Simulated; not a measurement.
## Levels of theory for the phonons of Sb (Pm-3m, 1 atom in the cell)

Wanted: the same phonon run on Sb (Pm-3m, 1 atom in the cell) at several levels of theory.

Method: DFT PBEsol, scalar-relativistic, plane waves, PAW, in the first sound run; inputs show where later runs differ.

This is not the structure that Sb takes at ambient pressure and room temperature (space group No. 166); it is a model or a phase of other conditions.

## 1. The starting structure

It takes space group Pm-3m (No. 221, cubic). Conventional cell: a = 3.160 Å, b = 3.160 Å, c = 3.160 Å, α = 90.00°, β = 90.00°, γ = 90.00°. Sb has 6 Sb at 3.16 Å nearest.

## 2. Bringing the structure to rest

Harmonic phonons are second derivatives at a point where the forces vanish, and they are wanted at zero stress, so atoms and cell are relaxed first.

File input.yaml:

```yaml
crystal:
  lattice:
    - [3.16, 0.0, 0.0]
    - [0.0, 3.16, 0.0]
    - [0.0, 0.0, 3.16]
  atoms:
    - { symbol: Sb, position: [0.0, 0.0, 0.0] }
kpoints:
  mp_grid: { grid: [12, 12, 12] }
hamiltonian:
  xc: pbesol
scf:
  occupations: { method: gaussian, width: 0.1 }
output:
  forces: true
  stress: true
  eigenvalues: true
relax:
  adjacent_minimum: "off"
  f_tol: 0.005
  max_steps: 80
  cell: { stress_tol: 0.05 }
```

Launch:

```console
dft run input.yaml --threads 4 --pin off --max-ram 7168MiB --backend cpu --events-out ev --progress --plain --runs-dir out
```

Numbers of over 12 decimals in the logs are rounded to 6 here.

What it wrote:

```text
Engine: dft, aarch64-unknown-linux-gnu
Pseudopotentials: kind: paw
Pseudopotential: Sb, paw, valence charge 15, recommended cutoff 420 eV (normal), Sb.paw
Functional definition: PBEsol
  exchange = pbesol_x
  correlation = pbesol_c
Crystal: 1 atoms, lattice volume = 31.554 Å³
Basis set: ecut = 420 eV, 619 PW (Γ), exchange–correlation on 48×48×48 points (8 copies of the dense FFT grid, shifted against one another)
Bands: 12, of which v1, the nominal top of the filled ones, is band 8 counted from 1 (7 counted from 0)
Symmetry: 48 space group operations
Space group: Pm-3m (ITA 221), of the structure as read, at distance tolerance 3.2e-5 Å
k-points: 84 of 1728
Non-local potential: Sb, projectors of the file, l = 0: 2, l = 1: 2, l = 2: 2, l = 3: 2
PAW form: soft (Blöchl's): semilocal exchange-correlation on the pseudo side does not see the compensation charge
PAW frozen core: Sb, regenerated for the run's functional, and the local potential with it (the file was generated under x = pbe(κ = 0.804, μ = 0.219515), c = pbe(β = 0.066725))
PAW one-centre angular grid: Sb, 590 points (default); XC on 64 Gauss nodes
Initial density: superposition of atomic densities (neutral atoms: chi_scale 0, normalization atom), corrected by the library's trained network
Initial wavefunctions: pseudopotential atomic-orbital guess
Functional: x = pbesol(κ = 0.804, μ = 0.123457), c = pbesol(β = 0.046)
SCF iter   1: F=—  HF=-6408.001186 eV  |F-HF|=—  |Δ(HF+E_count)|=         —  Δρ=2.27e-3  dr2=9.53e-4  ethr=1.77e-3  ⟨swp⟩=5.3  Hψ=5989  notcnv=0
preconditioner: auto → none  [metal: Δε(μ)=0.048 eV  Ē_g=11.843 eV  σ=0.100 eV  W_gap=0.26  n_scr=6 (ndim 8)  ℏωp=14.8 eV  f_vac=0.004  D(μ)=0.89/eV (n_scr^D=6)  sad-step TF]
SCF iter   2: F=—  HF=-6407.999879 eV  |F-HF|=—  |Δ(HF+E_count)|=   1.31e-3  Δρ=1.21e-3  dr2=3.25e-4  ethr=6.35e-6  ⟨swp⟩=2.5  Hψ=2043  notcnv=0
SCF iter   3: F=—  HF=-6407.999794 eV  |F-HF|=—  |Δ(HF+E_count)|=   8.52e-5  Δρ=1.94e-4  dr2=8.36e-6  ethr=2.17e-6  ⟨swp⟩=2.0  Hψ=1602  notcnv=0
SCF iter   4: F=—  HF=-6407.999789 eV  |F-HF|=—  |Δ(HF+E_count)|=   5.24e-6  Δρ=8.39e-5  dr2=1.65e-6  ethr=5.57e-8  ⟨swp⟩=2.0  Hψ=1607  notcnv=0
SCF iter   5: F=—  HF=-6407.999788 eV  |F-HF|=—  |Δ(HF+E_count)|=   7.11e-7  Δρ=2.34e-5  dr2=1.33e-7  ethr=1.10e-8  ⟨swp⟩=2.8  Hψ=1745  notcnv=0
SCF iter   6: F=-6407.999788 eV  HF=-6407.999788 eV  |F-HF|=2.77e-9  |Δ(HF+E_count)|=   6.39e-8  Δρ=3.65e-6  dr2=2.78e-9  ethr=6.67e-10  ⟨swp⟩=6.7  Hψ=4611  notcnv=0
SCF 1 converged in 6 iterations: F = -6407.999788 eV  dr2 = 2.78e-9
  greatest PAW one-centre occupation: 0.996 electrons in one spin orbital (limit 2), on the Sb atom at site 0 (counted from 0), in its partial waves of l = 2
relax step   1: F+E_penalty+E_count = -6407.99978806 eV  Δ(F+E_penalty+E_count) = +0.000e0 eV  max|allowed force component| = 0.000e0 eV/Å  Δτ_max = 0.0000 Å  P = -4.652 GPa  Ω = 31.554 Å³  (6 SCF iters, dr2 threshold 1.00e-7 eV, accepted)
Crystal: 1 atoms, lattice volume = 27.818 Å³
Basis set: ecut = 420 eV, 515 PW (Γ), exchange–correlation on 48×48×48 points (8 copies of the dense FFT grid, shifted against one another)
Initial density: handed on by an earlier stage of this run
Initial wavefunctions: those handed on with the density
iter 1 solved again at ethr=1.42e-5 eV; its pass at ethr=3.10e-3 eV (dr2=2.13e-3 eV) is discarded
SCF iter   1: F=—  HF=-6408.040544 eV  |F-HF|=—  |Δ(HF+E_count)|=         —  Δρ=2.67e-3  dr2=2.10e-3  ethr=1.42e-5  ⟨swp⟩=2.0  Hψ=8973  notcnv=0
preconditioner: auto → none  [metal: Δε(μ)=0.058 eV  Ē_g=12.594 eV  σ=0.100 eV  W_gap=0.32  n_scr=6 (ndim 8)  ℏωp=15.7 eV  f_vac=0.000  D(μ)=0.78/eV (n_scr^D=6)]
SCF iter   2: F=—  HF=-6408.040581 eV  |F-HF|=—  |Δ(HF+E_count)|=   3.72e-5  Δρ=1.30e-3  dr2=4.57e-4  ethr=1.40e-5  ⟨swp⟩=1.0  Hψ=1008  notcnv=0
SCF iter   3: F=—  HF=-6408.040634 eV  |F-HF|=—  |Δ(HF+E_count)|=   5.34e-5  Δρ=1.15e-4  dr2=1.56e-6  ethr=3.04e-6  ⟨swp⟩=1.0  Hψ=1008  notcnv=0
SCF iter   4: F=—  HF=-6408.040634 eV  |F-HF|=—  |Δ(HF+E_count)|=   7.44e-9  Δρ=2.73e-5  dr2=1.63e-7  ethr=6.67e-10  ⟨swp⟩=7.2  Hψ=5543  notcnv=0
SCF iter   5: F=-6408.040634 eV  HF=-6408.040634 eV  |F-HF|=1.06e-10  |Δ(HF+E_count)|=   3.06e-8  Δρ=3.28e-6  dr2=1.65e-9  ethr=6.67e-10  ⟨swp⟩=5.2  Hψ=3958  notcnv=0
SCF 2 converged in 5 iterations: F = -6408.040634 eV  dr2 = 1.65e-9
relax step   2: F+E_penalty+E_count = -6408.04063413 eV  Δ(F+E_penalty+E_count) = -4.085e-2 eV  max|allowed force component| = 0.000e0 eV/Å  Δτ_max = 0.0000 Å  P = +1.987 GPa  Ω = 27.818 Å³  energy of the carried Pulay correction = +7.940e-4 eV  (5 SCF iters, dr2 threshold 1.00e-7 eV, accepted)
Crystal: 1 atoms, lattice volume = 28.840 Å³
Basis set: ecut = 420 eV, 587 PW (Γ), exchange–correlation on 48×48×48 points (8 copies of the dense FFT grid, shifted against one another)
iter 1 solved again at ethr=1.47e-6 eV; its pass at ethr=3.10e-3 eV (dr2=2.20e-4 eV) is discarded
SCF iter   1: F=—  HF=-6408.045525 eV  |F-HF|=—  |Δ(HF+E_count)|=         —  Δρ=8.53e-4  dr2=2.14e-4  ethr=1.47e-6  ⟨swp⟩=2.0  Hψ=8964  notcnv=0
preconditioner: auto → none  [metal: Δε(μ)=0.098 eV  Ē_g=12.359 eV  σ=0.100 eV  W_gap=0.46  n_scr=6 (ndim 8)  ℏωp=15.5 eV  f_vac=0.000  D(μ)=0.79/eV (n_scr^D=6)]
SCF iter   2: F=—  HF=-6408.045542 eV  |F-HF|=—  |Δ(HF+E_count)|=   1.72e-5  Δρ=4.22e-4  dr2=4.93e-5  ethr=1.43e-6  ⟨swp⟩=1.0  Hψ=1008  notcnv=0
SCF iter   3: F=—  HF=-6408.045549 eV  |F-HF|=—  |Δ(HF+E_count)|=   6.47e-6  Δρ=3.07e-5  dr2=1.07e-7  ethr=3.28e-7  ⟨swp⟩=1.0  Hψ=1018  notcnv=0
SCF iter   4: F=-6408.045549 eV  HF=-6408.045549 eV  |F-HF|=9.22e-9  |Δ(HF+E_count)|=   1.63e-7  Δρ=9.00e-6  dr2=1.96e-8  ethr=6.67e-10  ⟨swp⟩=6.2  Hψ=4976  notcnv=0
SCF 3 converged in 4 iterations: F = -6408.045549 eV  dr2 = 1.96e-8
relax step   3: F+E_penalty+E_count = -6408.04554889 eV  Δ(F+E_penalty+E_count) = -4.915e-3 eV  max|allowed force component| = 0.000e0 eV/Å  Δτ_max = 0.0000 Å  P = -0.302 GPa  Ω = 28.840 Å³  energy of the carried Pulay correction = +5.670e-4 eV  (4 SCF iters, dr2 threshold 1.00e-7 eV, accepted)
[...]
relax step   4: F+E_penalty+E_count = -6408.04571765 eV  Δ(F+E_penalty+E_count) = -1.688e-4 eV  max|allowed force component| = 0.000e0 eV/Å  Δτ_max = 0.0000 Å  P = -0.015 GPa  Ω = 28.701 Å³  energy of the carried Pulay correction = +5.975e-4 eV  (3 SCF iters, dr2 threshold 1.00e-7 eV, accepted)
Initial wavefunctions: pseudopotential atomic-orbital guess (no wavefunctions were taken with the density)
iter 1 solved again at ethr=2.12e-7 eV; its pass at ethr=3.10e-3 eV (dr2=3.18e-5 eV) is discarded
SCF iter   1: F=—  HF=-6408.045066 eV  |F-HF|=—  |Δ(HF+E_count)|=         —  Δρ=9.65e-5  dr2=3.35e-7  ethr=2.12e-7  ⟨swp⟩=2.9  Hψ=8475  notcnv=0
SCF iter   2: F=—  HF=-6408.045067 eV  |F-HF|=—  |Δ(HF+E_count)|=   1.43e-6  Δρ=4.69e-5  dr2=7.10e-8  ethr=2.24e-9  ⟨swp⟩=2.4  Hψ=1616  notcnv=0
SCF iter   3: F=—  HF=-6408.045067 eV  |F-HF|=—  |Δ(HF+E_count)|=   1.68e-7  Δρ=2.30e-6  dr2=3.33e-10  ethr=4.73e-10  ⟨swp⟩=3.0  Hψ=1631  notcnv=0
SCF iter   4: F=—  HF=-6408.045067 eV  |F-HF|=—  |Δ(HF+E_count)|=  5.51e-10  Δρ=3.18e-7  dr2=3.01e-11  ethr=2.22e-12  ⟨swp⟩=2.0  Hψ=1645  notcnv=0
SCF iter   5: F=-6408.045067 eV  HF=-6408.045067 eV  |F-HF|=0.00e0  |Δ(HF+E_count)|=  2.55e-11  Δρ=7.01e-8  dr2=9.83e-13  ethr=1.00e-12  ⟨swp⟩=6.5  Hψ=4301  notcnv=0
SCF 5 converged in 5 iterations: F = -6408.045067 eV  dr2 = 9.83e-13
relax step   5: F+E_penalty+E_count = -6408.04506710 eV  Δ(F+E_penalty+E_count) = +6.506e-4 eV  max|allowed force component| = 0.000e0 eV/Å  Δτ_max = 0.0000 Å  P = -0.013 GPa  Ω = 28.701 Å³  stress off target by 1.30e-2 GPa  SCF on the basis re-selected at this cell (its energy is not comparable with the rows above)  (5 SCF iters)
basis re-selected at this cell: Δ(F+E_penalty+E_count) = +6.506e-4 eV, ΔP = +0.002 GPa vs the last step (what re-selecting the basis moved, of the pressure what is left beyond the Pulay correction that the steps carried, after the strain that the cell walked since its last selection, with what the two solves' SCF thresholds leave and, on support functions, any second-order correction that the steps lacked; it is no measure of the basis error at this ecutwfc). This SCF's stress stands 1.30e-2 GPa from its target on what of the cell is left free (relax.cell.stress_tol is 5.00e-2 GPa) and its largest allowed force component is 0.00e0 eV/Å (relax.f_tol is 5.00e-3 eV/Å): [rest of the remark cut]
SCF converged after 5 iterations
Free energy (F): -6408.045067 eV
Harris-Foulkes:  -6408.045067 eV  (|F-HF|=0.00e0)
Internal energy: -6408.041099 eV  (E = F + TS)
E sigma→0 (E₀):  -6408.043083 eV
Entropy (-TS):   -0.003968 eV (-3.968 meV/atom)
Fermi energy:    10.513151 eV
--- Per-component energies (eV) ---
  E_band       = -160.483372
  E_kinetic    = 207.580018
  E_local      = -1541.767790  (includes V_loc(G=0)·N_el)
  E_nonlocal   = 364.097777
  E_hartree    = 700.207928
  E_xc         = -137.665869
  E_vxc        = -96.860140  (∫ρ·V_xc dr)
  E_paw        = -4499.599503  (= ΣΔE_a)
  E_vpaw       = -493.949057  (= ΣTr[D̂ρ^β])
  E_aug_tail   = -0.000002  (compensation charges beyond the density's cutoff)
  E_ewald      = -1501.225516
  E_core_change = 0.331857  (= ΣΔE_core)
  E_smearing   = -0.003968  (= −TS)
  E_closure    = -0.000000  (closes the sum)
  Σ components = -6408.045067   (vs F -6408.045067, Δ=0.00e0)
--- Forces (eV/Å), atoms counted from 1 ---
  atom   1  Sb    -0.00000000    -0.00000000     0.00000000
  max |Σ_I F_I| component: 1.85e-32 eV/Å
--- Stress (GPa, compression-positive) ---
       -0.012993      -0.000000      -0.000000
       -0.000000      -0.012993      -0.000000
       -0.000000      -0.000000      -0.012993
  P = ⅓ Tr σ = -0.0130 GPa (-0.130 kbar)
--- Band table (eV; the first three rows and the last of 84) ---
  k-point 0: bands = [... 4 lower, -18.5467, -2.2857, 13.7770, 13.7770, 13.7770, 17.6076, 17.6076, 18.7882]
  k-point 1: bands = [... 4 lower, -18.5464, -2.1808, 12.5113, 13.8816, 13.8816, 17.6941, 18.2741, 19.6507]
  k-point 2: bands = [... 4 lower, -18.5456, -1.8694, 10.3973, 14.1849, 14.1849, 17.9530, 18.6857, 22.1270]
  k-point 83: bands = [... 4 lower, -18.4646, 6.0755, 8.7382, 8.7382, 8.7382, 15.2386, 15.2386, 15.2386]
--- Relaxed structure (4 steps of the walk, 4 accepted, 1 SCFs on fresh bases) ---
  F+E_penalty+E_count = -6408.04506710 eV   max|allowed force component| = 0.000e0 eV/Å   (the final SCF, on the basis selected at the relaxed cell)
  cell:  # Å, volume = 28.7005 Å³
    - [3.061704, 0, 0]
    - [0, 3.061704, 0]
    - [0, 0, 3.061704]
  atoms:
    - { symbol: Sb, position: [0.0, 0.0, 0.0] }
```

The job ended after 2.5 s (4 threads of Arm Neoverse V2, shared host; peak memory 0.32 GiB).

Step by step:

```csv
step,energy less that of the first step (eV),largest force component (eV/Å),pressure (GPa),volume (Å³)
1,0.0000,0.0000,-4.65,31.55
2,-0.0408,0.0000,1.99,27.82
3,-0.0458,0.0000,-0.30,28.84
4,-0.0459,0.0000,-0.01,28.70
5*,-0.0453,0.0000,-0.01,28.70
```

Relaxation steps marked * repeat the geometry before them on a plane-wave basis chosen anew for their cell, so energy and pressure can jump there.

```csv
"conventional cell, symmetrised",before,after,change
a (Å),3.160,3.062,-3.1 %
b (Å),3.160,3.062,-3.1 %
c (Å),3.160,3.062,-3.1 %
volume (Å³/atom),31.55,28.70,-9.0 %
```

Final coordinates:

```cif
data_structure
_symmetry_space_group_name_H-M 'P 1'
_symmetry_Int_Tables_number 1
_cell_length_a 3.0617
_cell_length_b 3.0617
_cell_length_c 3.0617
_cell_angle_alpha 90.000
_cell_angle_beta 90.000
_cell_angle_gamma 90.000
_cell_volume 28.70
loop_
_atom_site_label
_atom_site_type_symbol
_atom_site_fract_x
_atom_site_fract_y
_atom_site_fract_z
_atom_site_occupancy
Sb1 Sb 0.00000 0.00000 0.00000 1
```

Numbers from this step:

* pressure: -0.01299 GPa
* volume per atom: 28.70 Å³
* gap on the k-mesh: 0 eV

In this step the volume went from 31.55 to 28.70 Å³/atom.

## 3. Bringing the structure to rest

The relaxation is repeated from its end on the same settings, as a check that it has come to rest.

input.yaml, as its differences from that of step 2:

```diff
@@ -2,5 +2,5 @@
   lattice:
-    - [3.16, 0.0, 0.0]
-    - [0.0, 3.16, 0.0]
-    - [0.0, 0.0, 3.16]
+    - [3.0617043918, 0.0, 0.0]
+    - [0.0, 3.0617043918, 0.0]
+    - [0.0, 0.0, 3.0617043918]
   atoms:
```

What it wrote:

```text
[...]
Crystal: 1 atoms, lattice volume = 28.701 Å³
Basis set: ecut = 420 eV, 587 PW (Γ), exchange–correlation on 48×48×48 points (8 copies of the dense FFT grid, shifted against one another)
Bands: 12, of which v1, the nominal top of the filled ones, is band 8 counted from 1 (7 counted from 0)
Symmetry: 48 space group operations
[...]
k-points: 84 of 1728
[...]
k-point 2: bands = [... 4 lower, -18.5456, -1.8694, 10.3973, 14.1849, 14.1849, 17.9530, 18.6857, 22.1270]
  k-point 83: bands = [... 4 lower, -18.4646, 6.0756, 8.7382, 8.7382, 8.7382, 15.2386, 15.2386, 15.2386]
--- Relaxed structure (1 steps of the walk, 1 accepted, 1 SCFs on fresh bases) ---
[...]
cell:  # Å, volume = 28.7005 Å³
    - [3.0617043918, 0.0, 0.0]
    - [0.0, 3.0617043918, 0.0]
    - [0.0, 0.0, 3.0617043918]
  atoms:
    - { symbol: Sb, position: [0.0, 0.0, 0.0] }
[key lines of the parts left out:]
SCF converged after 4 iterations
Free energy (F): -6408.045067 eV
Fermi energy:    10.513152 eV
P = ⅓ Tr σ = -0.0130 GPa (-0.130 kbar)
```

Wall time 1.2 s (4 threads); peak memory 0.31 GiB; 3.8 s of CPU time.

Little changed from the start: no atom moved by 0.005 Å and no cell edge by 0.1 %.

In this step the volume went from 28.70 to 28.70 Å³/atom.

## 4. Tight relaxation

Phonons need a cell at rest on their own settings, so the relaxation is repeated with tight tolerances on forces and stress, using the mesh and the filling of the phonon run that follows.

input.yaml, the sections that differ from step 3:

```yaml
scf:
  occupations: { method: methfessel_paxton, width: 0.15 }
relax:
  adjacent_minimum: "off"
  f_tol: 0.001
  max_steps: 60
  cell: { stress_tol: 0.01 }
# crystal, kpoints, hamiltonian, output: as in step 3
```

What it wrote:

```text
[...]
Crystal: 1 atoms, lattice volume = 28.701 Å³
Basis set: ecut = 420 eV, 587 PW (Γ), exchange–correlation on 48×48×48 points (8 copies of the dense FFT grid, shifted against one another)
Bands: 12, of which v1, the nominal top of the filled ones, is band 8 counted from 1 (7 counted from 0)
Symmetry: 48 space group operations
[...]
k-points: 84 of 1728
[...]
k-point 2: bands = [... 4 lower, -18.5375, -1.8647, 10.4059, 14.1958, 14.1958, 17.9630, 18.6972, 22.1402]
  k-point 83: bands = [... 4 lower, -18.4563, 6.0880, 8.7460, 8.7460, 8.7460, 15.2470, 15.2470, 15.2470]
--- Relaxed structure (3 steps of the walk, 3 accepted, 1 SCFs on fresh bases) ---
[...]
cell:  # Å, volume = 28.6839 Å³
    - [3.061113, 0, 0]
    - [0, 3.061113, 0.0]
    - [0.0, 0.0, 3.061113]
  atoms:
    - { symbol: Sb, position: [0.0, 0.0, 0.0] }
[key lines of the parts left out:]
SCF converged after 8 iterations
Free energy (F): -6408.043294 eV
Fermi energy:    10.526629 eV
P = ⅓ Tr σ = 0.0001 GPa (0.001 kbar)
```

Elapsed: 2 s, on 4 threads; peak memory 0.31 GiB.

Little changed from the start: no atom moved by 0.005 Å and no cell edge by 0.1 %.

This step gave:

| Quantity | Value |
| --- | --- |
| pressure | 6.04e-5 GPa |
| volume per atom | 28.68 Å³ |

The forces vanish by symmetry and the pressure is 0.000 GPa, within the tolerances set. The cell now holds 28.68 Å³/atom.

[end of part 1 of 2]

[Logs are printed without paths, hosts, clocks, repeated set-up lines and the standing remarks that a program may print on its own settings, such as how far it seeks lower states.]

[Hosts, paths, dates, database ids (printed as entryN), source tags and the programs' standing remarks are cut or masked in the printed files.]
